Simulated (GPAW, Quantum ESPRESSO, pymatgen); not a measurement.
## Which functional reproduces the cell of Na2Te?

A determination of Na2Te (Inorganic Chemistry 31 2127 1992; from the Crystallography Open Database) has the symmetry Fm-3m by its coordinates and, in the standard setting, a = 7.3000 Å; the temperature isn't stated. Of 1 other database entry left by a screen for date, conditions and known doubts (one for each paper, copies merged, outliers from papers on other subjects dropped), 1 agrees within 0.3 % on the edges; its volume differs by +0.6 %. The edges are given to two decimals, so volume errors under about 0.2 % aren't resolved. The calculations give a static lattice, without the thermal and zero-point expansion that the measured cell holds, so a cell somewhat smaller than measured can be the better one. How near does each level of theory come, and at what cost?

Calculated with Quantum ESPRESSO 7.5; plane-wave DFT, scalar-relativistic, without spin-orbit coupling; levels PBEsol, LDA, vdW-DF-cx, rVV10, rev-vdW-DF2 and PBEsol-D3(BJ), program as each step says.

This is a report of a sequence of runs, with most program output left out.

## Step 1: The structure

It takes space group Fm-3m (No. 225, cubic). The conventional cell has a = 7.300 Å, b = 7.300 Å, c = 7.300 Å, α = 90.00°, β = 90.00°, γ = 90.00°. Nearest to Na lie 4 Te at 3.16 Å. Nearest to Te lie 8 Na at 3.16 Å. Farther neighbours and most contacts between anions are not listed.

## Step 2: PBEsol, the base run (Quantum ESPRESSO, GBRV 1.5 ultrasoft)

PBEsol is the base level; it sets the cell against which the other runs are read. The cutoff is 544 eV.

Input file pw.in:

```
&control
  calculation = 'vc-relax'
  pseudo_dir = './'
  outdir = './tmp'
  disk_io = 'none'
  tstress = .true.
  tprnfor = .true.
  forc_conv_thr = 3.89e-04
  etot_conv_thr = 1.0e-4
  nstep = 60
/
&system
  ibrav = 0
  nat = 3
  ntyp = 2
  ecutwfc = 40
  ecutrho = 240
  occupations = 'smearing'
  smearing = 'fd'
  degauss = 0.00367
/
&electrons
  conv_thr = 1.5e-08
  mixing_beta = 0.4
  electron_maxstep = 120
/
&ions
/
&cell
  press_conv_thr = 0.15
/
ATOMIC_SPECIES
  Na 22.990 na_pbesol_v1.5.uspp.F.UPF
  Te 127.600 te_pbesol_v1.uspp.F.UPF
CELL_PARAMETERS angstrom
  0.00000000 3.65000000 3.65000000
  3.65000000 0.00000000 3.65000000
  3.65000000 3.65000000 0.00000000
ATOMIC_POSITIONS crystal
  Na 0.25000000 0.25000000 0.25000000
  Na 0.75000000 0.75000000 0.75000000
  Te 0.00000000 0.00000000 0.00000000
K_POINTS automatic
  8 8 8 0 0 0
```

Started as:

```console
OMP_NUM_THREADS=1 mpirun -n 4 pw.x -nk 4 -in pw.in > pw.x.log
```

It took 34 s on 4 MPI ranks of Arm Neoverse V1, shared host; peak memory 0.35 GiB; 2.3 min of CPU time.

Relaxation path:

```tsv
step	energy less that of the first step (eV)	largest force (eV/Å)	volume (Å³)
1	0.0000	0.0000	97.25
2	-0.0004	0.0000	97.07
3	-0.0009	0.0000	96.79
4	-0.0015	0.0000	96.38
5	-0.0021	0.0000	95.76
6	-0.0021	0.0000	95.41
7	-0.0021	0.0000	95.41
```

```tsv
conventional cell, symmetrised	before	after	change
a (Å)	7.300	7.254	-0.6 %
b (Å)	7.300	7.254	-0.6 %
c (Å)	7.300	7.254	-0.6 %
volume (Å³/atom)	32.42	31.80	-1.9 %
```

The relaxed structure:

```
Na Te
1.0
     0.00000    3.62678    3.62678
     3.62678    0.00000    3.62678
     3.62678    3.62678    0.00000
Na Te
2 1
Direct
  0.25000 0.25000 0.25000
  0.75000 0.75000 0.75000
  0.00000 0.00000 0.00000
```

Quantum ESPRESSO ends a cell relaxation with one calculation on a basis chosen anew, whose energy isn't comparable with those of the walk. The program keeps the symmetry of the start, so no distortion to lower symmetry was tested.

Conventional cell: a = 7.2536 Å (-0.64 %); volume 31.803 Å³ an atom.

PBEsol: volume error -1.9 %.

## Step 3: LDA

LDA binds too strongly as a rule, so it should give a small cell.

Edit pw.in of step 2 so:

```diff
@@ -32,4 +32,4 @@
 ATOMIC_SPECIES
-  Na 22.990 na_pbesol_v1.5.uspp.F.UPF
-  Te 127.600 te_pbesol_v1.uspp.F.UPF
+  Na 22.990 na_lda_v1.5.uspp.F.UPF
+  Te 127.600 te_lda_v1.uspp.F.UPF
 CELL_PARAMETERS angstrom
```

It took 39 s on 4 MPI ranks; peak memory 0.34 GiB; 2.6 min of CPU time.

Conventional cell: a = 7.1173 Å (-2.50 %); volume 30.044 Å³ an atom.

LDA: volume error -7.3 %, against -1.9 % for PBEsol; the edges move by 1.88 % at most.

## Step 4: vdW-DF-cx

vdW-DF-cx is a nonlocal functional that holds dispersion in the density itself; it runs on the PBE potentials.

Edit pw.in of step 3 so:

```diff
@@ -20,2 +20,3 @@
   degauss = 0.00367
+  input_dft = 'vdw-df-cx'
 /
@@ -32,4 +33,4 @@
 ATOMIC_SPECIES
-  Na 22.990 na_lda_v1.5.uspp.F.UPF
-  Te 127.600 te_lda_v1.uspp.F.UPF
+  Na 22.990 na_pbe_v1.5.uspp.F.UPF
+  Te 127.600 te_pbe_v1.uspp.F.UPF
 CELL_PARAMETERS angstrom
```

Elapsed: 68 s, on 4 MPI ranks; peak memory 0.68 GiB.

Conventional cell: a = 7.3256 Å (+0.35 %); volume 32.761 Å³ an atom.

vdW-DF-cx: volume error +1.1 %, against -1.9 % for PBEsol; the edges move by 0.99 % at most.

## Step 5: rVV10

rVV10 joins a stiff exchange to a nonlocal correlation term; it runs on the PBE potentials.

Edit pw.in of step 4 so:

```diff
@@ -20,3 +20,3 @@
   degauss = 0.00367
-  input_dft = 'vdw-df-cx'
+  input_dft = 'rvv10'
 /
```

The job ended after 42 s (4 MPI ranks; peak memory 0.67 GiB; 2.8 min of CPU time).

Conventional cell: a = 7.3018 Å (+0.03 %); volume 32.443 Å³ an atom.

rVV10: volume error +0.1 %, against -1.9 % for PBEsol; the edges move by 0.67 % at most.

## Step 6: rev-vdW-DF2

rev-vdW-DF2 pairs the second vdW-DF kernel with a softer exchange; it runs on the PBE potentials.

Edit pw.in of step 5 so:

```diff
@@ -20,3 +20,3 @@
   degauss = 0.00367
-  input_dft = 'rvv10'
+  input_dft = 'vdw-df2-b86r'
 /
```

The job ended after 69 s (4 MPI ranks; peak memory 0.68 GiB; 4.6 min of CPU time).

Conventional cell: a = 7.2951 Å (-0.07 %); volume 32.353 Å³ an atom.

rev-vdW-DF2: volume error -0.2 %, against -1.9 % for PBEsol; the edges move by 0.57 % at most.

## Step 7: LDA (GPAW)

LDA is run once more in GPAW, as an independent check.

An ASE script drives it: GPAW 26.7.0, plane waves to 700 eV, k-mesh 8×8×8, Fermi–Dirac 0.05 eV, symmetry fixed, BFGS on atoms and cell to 0.01 eV/Å.

Started as:

```console
OMP_NUM_THREADS=1 mpirun -n 4 gpaw python run.py > run.log
```

Conventional cell: a = 7.1181 Å (-2.49 %); volume 30.055 Å³ an atom.

LDA (GPAW): volume error -7.3 %, against -7.3 % for LDA; the edges move by 0.01 % at most.

## Step 8: PBEsol-D3(BJ)

Semilocal functionals miss long-range dispersion, so an attractive term is added, which should shrink the cell.

Edit pw.in of step 6 so:

```diff
@@ -20,3 +20,5 @@
   degauss = 0.00367
-  input_dft = 'vdw-df2-b86r'
+  vdw_corr = 'dft-d3'
+  dftd3_version = 4
+  dftd3_threebody = .false.
 /
@@ -33,4 +35,4 @@
 ATOMIC_SPECIES
-  Na 22.990 na_pbe_v1.5.uspp.F.UPF
-  Te 127.600 te_pbe_v1.uspp.F.UPF
+  Na 22.990 na_pbesol_v1.5.uspp.F.UPF
+  Te 127.600 te_pbesol_v1.uspp.F.UPF
 CELL_PARAMETERS angstrom
```

Started as:

```console
OMP_NUM_THREADS=1 mpirun -n 4 pw.x -nk 4 -in pw.in > pw.x.log
```

Run time: 41 s. Hardware: 4 MPI ranks; peak memory 0.38 GiB; 2.7 min of CPU time.

Conventional cell: a = 7.0986 Å (-2.76 %); volume 29.808 Å³ an atom.

PBEsol-D3(BJ): volume error -8.1 %, against -1.9 % for PBEsol; the edges move by 2.14 % at most.

## Step 9: Side by side

```tsv
run	Δa (%)	ΔV (%)	wall time
PBEsol	-0.64	-1.9	34 s
LDA	-2.50	-7.3	39 s
vdW-DF-cx	+0.35	+1.1	68 s
rVV10	+0.03	+0.1	42 s
rev-vdW-DF2	-0.07	-0.2	69 s
LDA (GPAW)	-2.49	-7.3	-
PBEsol-D3(BJ)	-2.76	-8.1	41 s
```

Quantum ESPRESSO times are on 4 MPI ranks of Arm Neoverse V1, shared host.

## Step 10: Outcome

```
measured volume                            : 32.418 Å³ an atom
range over the levels shown, base settings : -8.1 to +1.1 %
a, rVV10                                   : 7.3018 Å (measured 7.3000 Å)
```

In words: Among the levels shown here at base settings, second runs of a level in another program or with other potentials apart, nearest the measured volume is rVV10 (+0.1 %) and furthest PBEsol-D3(BJ) (-8.1 %). Thermal and zero-point motion add to the measured volume, from a few tenths of a percent in stiff or open networks to a few percent in soft salts, soft metals and crystals of the lightest elements, and a static lattice lacks it, so the fair target lies somewhat below the measured value, by an amount that wasn't calculated. The other entries differ from the reference by up to 0.6 % in volume. The order among levels that lie close together is therefore not settled, and convergence was looked at for the base level at most. PBEsol adds 5.4 points of volume to LDA, and both lie below the measurement. Dispersion changes the volume by -6.2 points in PBEsol-D3(BJ). LDA (GPAW) lands 0.0 points from the LDA run in Quantum ESPRESSO; its own cutoff and mesh weren't tested. No run shown here has spin-orbit coupling, which can matter for elements this heavy. Among the Quantum ESPRESSO levels shown, wall times run from 34 s (PBEsol) to 69 s (rev-vdW-DF2); they depend on the number of relaxation steps and on a shared host as well as on the functional. The series held 8 more runs that this account leaves out, of which 2 used unsound settings on purpose. Their results may lie outside the ranges given here.

[Logs are printed without paths, hosts, clocks, repeated set-up lines and the standing remarks that a program may print on its own settings, such as how far it seeks lower states.]

[Hosts, paths, dates, database ids (printed as entryN), source tags and the programs' standing remarks are cut or masked in the printed files.]

[Quantum ESPRESSO's closing line is left out.]
